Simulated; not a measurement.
In doubt: masses and optical values from hybrid runs of this build are listed as unsure, which bears on the screening that GW takes from such a start.

Two G0W0 runs on BiPO4 (P2_1/m).

```
Bi P O
1.0
     4.70900    0.00000    0.00000
     0.00000    7.07300    0.00000
    -0.52945    0.00000    4.84214
Bi P O
2 2 8
Direct
  0.16492 0.75000 0.13751
  0.83508 0.25000 0.86249
  0.30798 0.25000 0.37421
  0.69202 0.75000 0.62579
  0.23693 0.25000 0.67701
  0.76307 0.75000 0.32299
  0.36518 0.75000 0.60615
  0.63482 0.25000 0.39385
  0.17531 0.42034 0.20960
  0.82469 0.92034 0.79040
  0.82469 0.57966 0.79040
  0.17531 0.07966 0.20960
```

Geometry: measured cell, ions relaxed with r2SCAN. The runs that relaxed it are not among those shown. Spin-orbit coupling is left out unless a run names it.

The first (start HSE06, 4×2×4 mesh, 884 empty bands, screening to 180 eV, PAW set soft_1 files; 1 × NVIDIA H100 80GB HBM3 (shared by 6 runs) with 3 threads of AMD EPYC 7R13 (Zen 3), shared host) gave, on its mesh: starting gap 5.25 eV, G0W0 gap 6.18 eV, RPA ε∞ (mean) 3.27, 4.9 min.

The second changes start from HSE06 to PBE0. What does it give?

It gave: starting gap 5.97 eV, G0W0 gap 6.38 eV, RPA ε∞ (mean) 3.11, 5.4 min. The G0W0 gap moves by +0.20 eV, +0.72 eV from the start and −0.52 eV from the correction. Σc changes by −0.11 eV at the valence top and +0.09 eV at the conduction bottom, and Σx − Vxc between them by −0.72 eV.

Limits: not at the basis limit; no spin-orbit coupling; coarse k mesh.

[Paths, hosts, dates, memory and timing lines, banners, echoed tables and standing remarks are left out of the program output.]

[Logs are printed without paths, hosts, clocks, repeated set-up lines and the standing remarks that a program may print on its own settings, such as how far it seeks lower states.]

[Runs of the session that timed out or met a known fault of the program may be left out.]

[Cells called generated may have been cut or substituted from an entry of the Crystallography Open Database or the Materials Project.]

[Hosts, paths, dates, database ids (printed as entryN), source tags and the programs' standing remarks are cut or masked in the printed files.]
